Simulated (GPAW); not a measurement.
# Monolayer GaS, strain -1 %: surface electronic structure, part 2 of 2

How far below the vacuum do the levels of monolayer GaS, strain -1 % lie, and where along the normal do they sit?

GPAW 26.7.0; DFT, PBEsol, PAW datasets of GPAW, plane waves, scalar-relativistic.

So far: The starting structure; Relaxing the atoms.

## Step 3: Bands by layer

The main run: bands along the zone's path, the DOS and the planar potential.

File run.py:

```python
import json
import numpy as np
from ase import Atoms
from ase.parallel import paropen
from gpaw import GPAW, PW, FermiDirac, Mixer, MixerDif, setup_paths

setup_paths.insert(0, '.')
atoms = Atoms(['S', 'Ga', 'Ga', 'S'],
              cell=[[3.54915, 0.0, 0.0], [-1.774575, 3.073654, 0.0], [0.0, 0.0, 19.65]],
              scaled_positions=[[0.666667, 0.333333, 0.618982], [0.333333, 0.666667, 0.562074], [0.333333, 0.666667, 0.437926], [0.666667, 0.333333, 0.381018]],
              pbc=(True, True, True))
params = dict(mode=PW(420),
              xc='PBEsol',
              kpts={'size': (12, 12, 1), 'gamma': True},
              occupations=FermiDirac(0.02),
              nbands=-8,
              maxiter=200,
              txt='gs.txt',
              mixer=Mixer(0.05, 8, 80))
atoms.calc = calc = GPAW(**params)
atoms.get_potential_energy()
ef = calc.get_fermi_level()
nk, ns = len(calc.get_ibz_k_points()), calc.get_number_of_spins()
out = dict(free=atoms.get_potential_energy(force_consistent=True), ef=ef, nel=calc.get_number_of_electrons(), cell=atoms.cell[:], frac=atoms.get_scaled_positions(wrap=False),
           eig=[[calc.get_eigenvalues(k, s) for k in range(nk)] for s in range(ns)], forces=atoms.get_forces(apply_constraint=False))
out['v'] = calc.get_electrostatic_potential().mean(axis=(0, 1))
out['site_potential'] = calc.get_atomic_electrostatic_potentials()
dos = calc.dos(shift_fermi_level=False)
e = ef + np.arange(-30, 12, 0.05)
out['e'], out['dos'] = e - ef, dos.raw_dos(e, width=0.12)
kpts = [[0.333333, 0.333333, 0.0], [0.316667, 0.316667, 0.0], [0.3, 0.3, 0.0], [0.283333, 0.283333, 0.0], ..., [0.35, 0.3, 0.0]]  # list cut here
bands = calc.fixed_density(kpts=kpts, symmetry='off', txt='bands.txt', convergence={'bands': -2})
out['band_e'] = [[bands.get_eigenvalues(k, s) for k in range(len(kpts))] for s in range(ns)]
bands.write('bands.gpw', mode='all')
with paropen('out.json', 'w') as f:
    json.dump(out, f, default=lambda a: a.tolist())
```

Run with:

```
gpaw-setup -f PBEsol S > setup.log
gpaw-setup -f PBEsol Ga > setup.log
OMP_NUM_THREADS=1 mpirun -n 2 gpaw python run.py > run.log
```

Numbers of over 12 decimals in the logs are rounded to 6 here.

Log:

```text
__  _  _
 | _ |_)|_||  |
 |__||  | ||/\| - 26.7.0

units:  Angstrom and eV
cores:  2
OpenMP: True

Versions:

Paths:
        _gpaw.cpython-312-x86_64-linux-gnu.so

Git-hashes:

OMP_NUM_THREADS: 1

Environment variables:
  GPAW_CPUPY:          False
  GPAW_DEBUG:          False
  GPAW_MPI_BACKEND:    cgpaw
  GPAW_MPI_OPTIONS:    None
  GPAW_NO_C_EXTENSION: False
  GPAW_NO_GPU_MPI:     False
  GPAW_TRACE:          False
  GPAW_USE_GPUS:       False

Input parameters:
  mode=PW(ecut=420.0),
  kpts=MonkhorstPack(size=(12, 12, 1), gamma=True),
  maxiter=200,
  mixer=Pulay(name='pulay', nmaxold=8, beta=0.05, weight=80, sigma=0.015, g_ss=None),
  nbands=-8,
  occupations=Occupations(name='fermi-dirac', width=0.02, fixmagmom=False),
  xc=XC(name='PBEsol')

Diagonalizing LCAO Hamiltonian
Converting LCAO to pw mode

           S
        Ga

        Ga

           S

Atoms  # Å, Bohr magnetons
|   | symbol |         x |        y |         z |    initial magnetic moments |
|---|--------|-----------|----------|-----------|-----------------------------|
| 0 |      S |  1.774577 | 1.024550 | 12.162996 | ( 0.0000,  0.0000,  0.0000) |
| 1 |     Ga | -0.000002 | 2.049104 | 11.044754 | ( 0.0000,  0.0000,  0.0000) |
| 2 |     Ga | -0.000002 | 2.049104 |  8.605246 | ( 0.0000,  0.0000,  0.0000) |
| 3 |      S |  1.774577 | 1.024550 |  7.487004 | ( 0.0000,  0.0000,  0.0000) |

Unit cell  # Å
| periodic |         x |        y |         z |   lengths |     angles |
|----------|-----------|----------|-----------|-----------|------------|
|      yes |  3.549150 | 0.000000 |  0.000000 |  3.549150 |  90.000000 |
|      yes | -1.774575 | 3.073654 |  0.000000 |  3.549150 |  90.000000 |
|      yes |  0.000000 | 0.000000 | 19.650000 | 19.650000 | 120.000000 |

Number of symmetries: 2
Symmetry operations  # r_c * U_cc + t_c -> r_c
|   | kind |            matrix            |
|---|------|------------------------------|
| 0 |  E   |  1, 0, 0,  0, 1, 0,  0, 0, 1 |
| 1 |  σ   |  1, 0, 0,  0, 1, 0,  0, 0,-1 |

BZ-sampling:
  Number of BZ points: 144
  Number of IBZ points: 74

  Monkhorst-Pack size: [12, 12, 1]
  Monkhorst-Pack shift: [0.041667, 0.041667, 0.0]

K-points  # in reciprocal-cell coordinates
|     |                                coordinates |     weight |
|-----|--------------------------------------------|------------|
|   0 | ( -0.00000000,  -0.00000000,   0.00000000) | 0.00694444 |
|   1 | ( -0.00000000,   0.08333333,   0.00000000) | 0.01388889 |
|   2 | ( -0.00000000,   0.16666667,   0.00000000) | 0.01388889 |
|   3 | ( -0.00000000,   0.25000000,   0.00000000) | 0.01388889 |
|   4 | ( -0.00000000,   0.33333333,   0.00000000) | 0.01388889 |
|   5 | ( -0.00000000,   0.41666667,   0.00000000) | 0.01388889 |
|   6 | ( -0.00000000,   0.50000000,   0.00000000) | 0.00694444 |
|   7 | (  0.08333333,  -0.41666667,   0.00000000) | 0.01388889 |
|   8 | (  0.08333333,  -0.33333333,   0.00000000) | 0.01388889 |
|   9 | (  0.08333333,  -0.25000000,   0.00000000) | 0.01388889 |
| ... |                                            |            |
|  73 | (  0.50000000,   0.50000000,   0.00000000) | 0.00694444 |

Plane wave coefficients: 4224
Cutoff: 420.0 eV

Spin-components: 1 (collinear spins)
Bands:           17
Projectors:      20
Spin-degeneracy: 2
Datatype:        complex128

  Storage: CPU
  Wave functions: 83_551_328 bytes (41_775_664 per core)
  Projectors: 113_040_032 bytes (56_520_016 per core)

Parallelization:
  kpt:    2
  domain: 1
  band:   1

Density:
  Valence electrons: 18.0
  Components: 1
  Grid points: [18 18 96]
  Charge: 0.0  # |e|

Potential:
  Grid points: [18 18 96]

species:
  S:
    name:    Sulfur
    Z:       16.0
    valence: 6
    core:    10
    charge:  0.0  # [|e|]
    compensation charges:
      type: gauss
      rc: 0.24  # [Å]
      lmax: 2
    cutoffs:
      filter: 1.77  # [Å]
      core: 1.66  # [Å]
    projectors
    | kind |    occ | energy [eV] | rcut [Å] |
    |------|--------|-------------|----------|
    |   3s |  2.000 |     -17.192 |    0.974 |
    |   3p |  4.000 |      -6.978 |    0.979 |
    |    s |        |      10.020 |    0.974 |
    |    p |        |      20.234 |    0.979 |
    |    d |        |       0.000 |    0.900 |

    Using partial waves for S as LCAO basis

  Ga:
    name:    Gallium
    Z:       31.0
    valence: 3
    core:    28
    charge:  0.0  # [|e|]
    compensation charges:
      type: gauss
      rc: 0.37  # [Å]
      lmax: 2
    cutoffs:
      filter: 2.06  # [Å]
      core: 4.17  # [Å]
    projectors
    | kind |    occ | energy [eV] | rcut [Å] |
    |------|--------|-------------|----------|
    |   4s |  2.000 |      -8.959 |    1.164 |
    |   4p |  1.000 |      -2.572 |    1.164 |
    |    s |        |      18.252 |    1.164 |
    |    p |        |      24.640 |    1.164 |
    |    d |        |       0.000 |    1.164 |

    Using partial waves for Ga as LCAO basis

Reference energy: -127369.269447  # eV

eigensolver:
  PPCG
  Converge bands: occupied
  niter=2

density mixing:
  Pulay-Mixer
  Linear mixing parameters: 0.05
  Old densities: 8
  Fourier metric: weight=80, sigma=0.015

occupation numbers:
  Fermi-Dirac:
    width: 0.0200  # eV

poisson solver:
  ecut: 3360.0  # eV

xc functional:
  name: PBEsol with 2 nearest neighbor stencil

Initialization done in: 3.638 s

convergence criteria:
- Maximum [total energy] change in last 3 cyles: 0.0005 eV / valence electron
- Maximum integral of absolute [dens]ity change: 0.0001 electrons / valence electron
- Maximum integral of absolute [eigenst]ate change: 4e-08 eV^2 / valence electron
maximum number of iterations: 200

SCF iterations
|iter     |     time |      energy | eigst |  dens |
|---------|----------|-------------|-------|-------|
|iter:   1|          |  -18.267803 | -0.20 |       |
|iter:   2|          |  -18.219293 | -1.69 | -0.93 |
|iter:   3|          |  -18.000200 | -2.12 | -0.97 |
|iter:   4|          |  -17.974206 | -2.81 | -1.21 |
|iter:   5|          |  -17.951883 | -2.43 | -1.32 |
|iter:   6|          |  -17.960249 | -2.94 | -1.64 |
|iter:   7|          |  -17.946459 | -3.04 | -1.83 |
|iter:   8|          |  -17.946496 | -4.67 | -2.63 |
|iter:   9|          |  -17.946417c| -4.93 | -2.74 |
|iter:  10|          |  -17.946424c| -6.03 | -3.43 |
|iter:  11|          |  -17.946415c| -6.03 | -3.32 |
|iter:  12|          |  -17.946415c| -7.50c| -4.03c|

Converged in 12 steps
SCF loop duration: 46.259 s (3.855 s/step)
Energy contributions relative to reference atoms: (reference = -127369.269447)

Energy contributions:
  Kinetic:          40.421295
  Coulomb:         -36.514128
  Zero:              0.122731
  External:          0.000000
  Xc:              -21.976314
  Entropy:           0.000000
  Spinorbit:         0.000000
  ----------------------------
  Free energy:     -17.946415
  Extrapolated:    -17.946415

dipole moment: (-0.754610, 0.435615, -0.000285)  # |e|*Ang

Fermi level: -1.140
Eigenvalues  # (at kpt = [-0.000, -0.000, 0.000])
| band index |      eig [eV] | occ [0-2] |
|------------|---------------|-----------|
|          0 |       -15.751 |     2.000 |
|          1 |       -15.558 |     2.000 |
|          2 |        -8.446 |     2.000 |
|          3 |        -5.739 |     2.000 |
|          4 |        -2.993 |     2.000 |
|          5 |        -2.993 |     2.000 |
|          6 |        -2.902 |     2.000 |
|          7 |        -2.902 |     2.000 |
|          8 |        -2.500 |     2.000 |
|          9 |         0.494 |     0.000 |
|         10 |         1.522 |     0.000 |
|         11 |         3.238 |     0.000 |
|         12 |         3.238 |     0.000 |
|         13 |         3.612 |     0.000 |
|         14 |         3.648 |     0.000 |
|         15 |         4.437 |     0.000 |
|         16 |         4.437 |     0.000 |

Gap: 2.560 eV
Transition (v -> c):
  (s=0, k=22, n=8, [0.17, -0.17, 0.00]) -> (s=0, k=73, n=9, [0.50, 0.50, 0.00])
Direct/indirect transitions are different
Direct gap: 2.994 eV
Transition at: (s=0, k=0, n=8, [-0.00, -0.00, 0.00])

Forces  # eV/Ang
|        x |        y |        z |
|----------|----------|----------|
| -0.00002 |  0.00002 |  0.02638 |  # S    0
|  0.00003 | -0.00002 |  0.01907 |  # Ga   1
|  0.00003 | -0.00002 | -0.01907 |  # Ga   2
| -0.00002 |  0.00002 | -0.02638 |  # S    3

Force computation time: 0.364  # s

timing:  # [seconds]
  Total:  89.797  # ━━━━━━━━━━━━━━━━━━━━━━━━━━━━━━━━━━━━━━━━━━━━━━━━━━━━━━━━━
  Init:    3.202  # ━━
  SCF:    46.259  # ━━━━━━━━━━━━━━━━━━━━━━━━━━━━━╸
  Forces:  0.364  #

Max RSS: 344.418  # MiB
```

Run time: 92 s. Hardware: 2 MPI ranks of Intel Xeon at 2.80GHz (Skylake/Cascade Lake), shared host.

Numbers from this step:

| Item | Value |
| --- | --- |
| free energy | -17.95 eV |
| Fermi energy | -1.140 eV |
| gap on the k-mesh | 2.560 eV |
| ionisation potential, upper face | 6.378 eV |
| upper vacuum level less the lowest empty level (Kohn–Sham affinity) | 3.818 eV |
| ionisation potential, lower face | 6.378 eV |

A(k,E), total over k along the path and E. Zero: valence-band maximum.

Values in eV⁻¹, 12 rows by 16 columns, each cell a mean:
```
1.1 0.9 0.9 1.0 1.1 1.2 1.4 1.3 0.9 0.9 1.8 1.7 1.3 2.2 1.3 1.1
1.0 1.0 1.3 1.7 1.8 1.1 0.9 1.0 1.5 1.0 0.3 0.3 0.7 0.2 0.8 1.0
0.8 1.0 0.7 0.2 0.1 0.7 0.9 0.9 0.4 0.9 1.6 1.4 1.3 1.7 1.1 0.8
0.3 0.1 0.0 0.0 0.0 0.0 0.1 0.1 0.0 0.1 0.1 0.5 0.6 0.2 0.1 0.3
0.0 0.0 0.0 0.0 0.1 0.1 0.1 0.1 0.1 0.1 0.0 0.0 0.0 0.0 0.0 0.0
0.0 0.1 0.5 0.9 0.9 1.1 1.4 1.2 1.0 0.9 0.6 0.1 0.1 0.1 0.0 0.0
1.1 1.0 0.5 0.2 1.5 2.9 3.2 3.3 2.1 1.6 0.9 1.1 1.0 1.0 1.1 1.1
1.7 1.1 1.4 2.5 1.8 0.8 0.1 0.2 1.5 1.3 2.2 2.7 2.7 2.5 1.6 1.7
0.3 1.7 2.3 1.1 1.0 0.8 0.8 0.8 0.9 1.1 0.7 0.9 1.0 1.3 1.4 0.3
1.8 0.9 0.2 0.8 0.6 0.2 0.2 0.2 0.3 0.9 0.5 0.2 0.1 0.1 0.7 1.7
0.3 0.6 0.9 0.3 0.1 0.1 0.0 0.1 0.1 0.1 0.8 0.4 0.1 0.1 0.1 0.2
1.5 1.2 1.0 0.9 0.9 0.9 0.9 0.9 0.9 0.9 0.9 1.2 1.0 1.0 1.2 1.4
```
Columns: k along the path (Å⁻¹) from 0 to 2.79; rows upwards: E (eV) from -6.46 to 5.59.

A(k,E), top over k along the path and E. Zero: valence-band maximum.

Ten even steps from '_' (0.01 eV⁻¹) to '@' (2.73 eV⁻¹), each cell a mean:
```
____________......__..::::::..::....::--::________----______
............______::..__________________::--------::__......
..____......::::::..::..__..::::..________________________..
__............__..::..__....__::----::..____________......__
______..____________..........______....::::......::..______
....____________________..______________....::::..______....
____________________________________________________________
____________________________________________________________
____________________________________________________________
____________________________________________________________
__________..........::------::::........____________________
______....________--++@@@@@@**++::______....________________
::::..________::==--++______==::--====::..__........::::::::
......::::::----::--__________--::__..--++######++::::......
......__..==--::--______________--::::::..______::==::::....
____..====....::__________________::..______........::..____
..::--::__..__..::::..::::::..::::..........________..--::..
--::..______....__________________....________________..::--
__________..__________________________..____________________
______..::______________________________::__________________
::::::..__........______________......____::::....::::::::::
..........______________________________....__....____......
```
Columns: k along the path (Å⁻¹) from 0 to 2.79; rows upwards: E (eV) from -6.46 to 5.59.

A(k,E), middle over k along the path and E. Zero: valence-band maximum.

Ten even steps from '0' (0.01 eV⁻¹) to '9' (1.02 eV⁻¹), each cell a mean:
```
211001453147885422684100199222
888777311530001100014777743788
332344578311011320000001000023
333368631210101266320000014533
016840000012112002543322366410
873000000000100000035667642478
000000000000000000000000000000
000000000000000000000000000000
000000000000000000000000000000
000000000000000000000000000000
000025544344444344541000000000
004630000112221100015610000000
984000011110001011110167778899
211221210100000100013444422122
343013211000000011210000134433
001662210000000001100155542000
012212112222222221134410013210
321000110000000001100000000123
000001000000000000010000000000
000110000000000000001000000000
111014677642223577631111111111
344442001356765310125311111233
```
Columns: k along the path (Å⁻¹) from 0 to 2.79; rows upwards: E (eV) from -6.46 to 5.59.

Peaks of A(k,E) at the labelled points: for each region the eleven nearest the zero at most, each over 6 % of that point's highest, and the highest may be left out; weight and spread sum the levels within three half widths or 0.3 eV, so near peaks share levels. Peaks of the spectral function, the first 40 of 74 rows:

```tsv
point	weight on	E (eV)	A (1/eV)	weight near the peak	rms spread of levels (eV)
K	total	-5.62	4.035	1	0
K	total	-4.14	4.132	1	0
K	total	-3.76	4.155	1	0
K	total	-2.16	4.085	1	0
K	total	-1.5	4.652	2	0.096
K	total	-1.32	4.624	2	0.096
K	total	2.64	3.951	1	0
K	total	4	4.032	1	0
K	total	4.96	4.058	1	0
K	top	-5.62	1.786	0.444	0
K	top	-4.14	1.732	0.418	0
K	top	-3.76	1.893	0.458	0
K	top	-2.16	1.54	0.377	0
K	top	-1.5	1.892	0.643	0.089
K	top	-1.32	1.1	0.643	0.089
K	top	2.64	0.828	0.209	0
K	top	4	1.295	0.322	0
K	top	4.96	0.833	0.203	0
K	middle	-5.62	0.464	0.113	0
K	middle	-4.14	0.668	0.164	0
K	middle	-3.76	0.369	0.084	0
K	middle	-2.16	1.005	0.245	0
K	middle	-1.32	2.423	0.714	0.072
K	middle	2.64	2.296	0.583	0
K	middle	4	1.442	0.355	0
K	middle	4.96	2.391	0.594	0
Γ	total	-6.06	3.962	1	0
Γ	total	-3.36	4	1	0
Γ	total	-0.56	12.12	4	0.046
Γ	total	-0.12	4.496	1	0
Γ	total	2.88	4.002	1	0
Γ	total	3.9	4.036	1	0
Γ	total	5.62	8.291	2	0
Γ	top	-6.06	0.81	0.204	0
Γ	top	-3.36	1.592	0.398	0
Γ	top	-0.56	5.79	1.914	0.046
Γ	top	-0.12	1.686	0.362	0
Γ	top	2.88	1.671	0.418	0
Γ	top	3.9	1.803	0.448	0
Γ	top	5.62	2.554	0.614	0
```

The planar mean, electrostatic potential oscillates, so the rows of the table below give means over windows of 1 Å about each position, cut where the curve ends. Its maxima inside the range that stand out by 2 % of the span (Å: eV): 8.1: -7.44, 9.8: 2.92, 11.6: -7.44. Its minima: 7.5: -14.5, 8.6: -9.96, 11.1: -9.96, 12.2: -14.5.

From the valence-band maximum. Table of planar mean, electrostatic potential by z; means over each step:

```tsv
z (Å)	planar mean, electrostatic potential (eV)
0	6.38
1	6.38
2	6.38
3	6.38
4	6.38
5	6.35
6	5.77
7	-3.73
8	-9.86
9	-4.65
10	1.64
11	-7.69
12	-10.8
13	2.02
14	6.18
15	6.37
16	6.38
17	6.38
18	6.38
19	6.38
```

The DOS has structure finer than the step of the table below, so its rows give means over 1 eV, whole bins alone (the curve runs from -14.6 to 6.29 eV). Peaks (eV: height): -11.8: 4.56, -5.8: 4.16, -3.3: 4.84, -2.2: 5.54, -1.7: 5.11, 5.0: 4.17, 6.0: 5.24.

Table of DOS by E, zero at the valence-band maximum; means over each step:

E (eV), DOS (states/eV/cell) and a bar:
```
      -14       0.00 
      -13       1.17 #########
      -12       2.75 #####################
      -11       0.07 #
      -10       0.00 
       -9       0.00 
       -8       0.00 
       -7       0.43 ###
       -6       2.26 #################
       -5       0.63 #####
       -4       0.81 ######
       -3       2.61 ####################
       -2       3.96 ##############################
       -1       2.28 #################
        0       1.02 ########
        1       0.00 
        2       0.03 
        3       1.98 ###############
        4       1.94 ###############
        5       2.33 ##################
```

Electrostatic potential energy averaged over the atom's compensation charge by atom:

```tsv
atom	electrostatic potential energy averaged over the atom's compensation charge (eV)
S1	-189
Ga2	-73
Ga3	-73
S4	-189
```

States with weight above 0.08 nearest the zero at K of the zone, within the window kept, -6.7 to 5.7 eV (levels that the program groups as degenerate share a row):

```tsv
E (eV)	weight, total	weight, top	weight, middle
-6.47	1.00	0.34	0.33
-5.62	1.00	0.44	0.11
-4.13	1.00	0.42	0.16
-3.75	1.00	0.46	0.08
-2.15	1.00	0.38	0.24
-1.50	1.00	0.44	0.12
-1.31	1.00	0.20	0.59
2.65	1.00	0.21	0.58
4.00	1.00	0.32	0.35
4.96	1.00	0.20	0.59
```

States with weight above 0.08 nearest the zero at Γ of the zone, within the window kept, -6.7 to 5.7 eV (levels that the program groups as degenerate share a row):

```tsv
E (eV)	weight, total	weight, top	weight, middle
-6.06	1.00	0.20	0.59
-3.36	1.00	0.40	0.20
-0.61	2.00	0.95	0.10
-0.52	2.00	0.97	0.07
-0.12	1.00	0.36	0.28
2.88	1.00	0.42	0.16
3.90	1.00	0.45	0.10
5.62	2.00	0.61	0.77
```

States with weight above 0.08 nearest the zero at M of the zone, within the window kept, -6.7 to 5.7 eV (levels that the program groups as degenerate share a row):

```tsv
E (eV)	weight, total	weight, top	weight, middle
-5.94	1.00	0.45	0.11
-3.03	1.00	0.30	0.40
-1.96	1.00	0.45	0.10
-1.79	1.00	0.43	0.14
-1.76	1.00	0.47	0.06
-1.19	1.00	0.26	0.48
2.56	1.00	0.30	0.40
2.91	1.00	0.39	0.23
4.61	1.00	0.36	0.27
4.85	1.00	0.37	0.26
```

The largest force component on a free atom is 0.026 eV/Å, so the atoms are at rest for these settings too.

## Step 4: What came out

| Item | Value |
| --- | --- |
| ionisation potential | 6.38 eV |
| electron affinity (Kohn–Sham) | 3.82 eV |

**Reading.** The valence top of monolayer GaS, strain -1 % lies 6.38 eV below the vacuum and the lowest empty level 3.82 eV. The gap on the path is indirect, from a point between K and Γ to M. The strain counts from the parent's lattice, not from this functional's own. The affinity uses the Kohn–Sham gap, which is too small, so the true affinity is lower and the true ionisation potential usually higher.

[Logs are printed without paths, hosts, clocks, repeated set-up lines and the standing remarks that a program may print on its own settings, such as how far it seeks lower states.]

[Hosts, paths, dates, database ids (printed as entryN), source tags and the programs' standing remarks are cut or masked in the printed files.]

[Maps of the electrostatic potential energy from the unnamed code leave out the sawtooth potential of an applied field or a dipole correction, so their vacuum need not be flat; work functions include it.]
